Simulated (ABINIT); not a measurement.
AgBr (F-43m), treated twice.

```xyz
2
Lattice="0.0000 3.1199 3.1199 3.1199 0.0000 3.1199 3.1199 3.1199 0.0000" Properties=species:S:1:pos:R:3 pbc="T T T"
Ag    0.0000    0.0000    0.0000
Br    4.6798    4.6798    4.6798
```

The cell and positions are those that the Materials Project relaxed with its own functionals (PBE, PBE+U or r2SCAN), kept fixed. This is not the form that AgBr usually takes at ambient conditions.

The first (ABINIT, G0W0 on LDA, norm-conserving files, 4×4×4 mesh, 47 bands, screening to 87.1 eV, Godby-Needs plasmon pole) moved the gap on the mesh from 0.79 eV to 2.09 eV.

**Question.** What gap does the second give (ABINIT, QSGW on LDA, norm-conserving files, 4×4×4 mesh, 47 bands, screening to 87.1 eV, Godby-Needs plasmon pole, carried to self-consistency)?

3.03 eV, that is +0.94 eV from the first. Updating levels and orbitals weakens the screening, and without vertex terms the gap overshoots.

The 4×4×4 mesh is coarse for this cell, which bears on the long-range parts of exchange and screening.

In the updated screening the q = 0 part is built from Kohn-Sham bands under a rigid shift, the other q from the quasiparticle levels.

Wall times in the study that this comes from, which may hold more runs than are used here (ABINIT, LDA, AgBr, 2 atoms, cutoff 39 Ha), all on 4 MPI ranks of Arm Neoverse V1, shared host:

| run | k-mesh | bands | screening cutoff | frequencies | runs | wall time |
| --- | --- | --- | --- | --- | --- | --- |
| SCF | 6×6×6 | – | – | – | 1 | 14 s |
| states at fixed density | 4×4×4 | 51 | – | – | 1 | 12 s |
| screening | 4×4×4 | 47 | 3.2 Ha | plasmon pole | 1 | 12 s |
| G0W0 self-energy | 4×4×4 | 47 | 3.2 Ha | plasmon pole | 1 | 3.6 s |
| QSGW self-energy, one cycle | 4×4×4 | 47 | 3.2 Ha | plasmon pole | 8 | 1.8 min each |
| screening, one cycle | 4×4×4 | 47 | 3.2 Ha | plasmon pole | 14 | 4.3 to 10 s each |

Each time is that of one step. Some steps read the files of earlier runs, which need not all be listed here.

[Paths, hosts, dates, memory and timing lines, banners, echoed tables and standing remarks are left out of the program output.]

[Logs are printed without paths, hosts, clocks, repeated set-up lines and the standing remarks that a program may print on its own settings, such as how far it seeks lower states.]

[Runs of the session that timed out or met a known fault of the program may be left out.]

[Hosts, paths, dates, database ids (printed as entryN), source tags and the programs' standing remarks are cut or masked in the printed files.]

[G0W0 gaps are taken among the corrected bands and points alone; a level outside them can change the order at an edge.]

[Where the unnamed code stands beside ABINIT at settings called matched, ABINIT's density can come from a denser mesh and the files from another edition; pairs whose starting gaps differed by over 0.03 eV were left out, so agreement reads better than it is.]
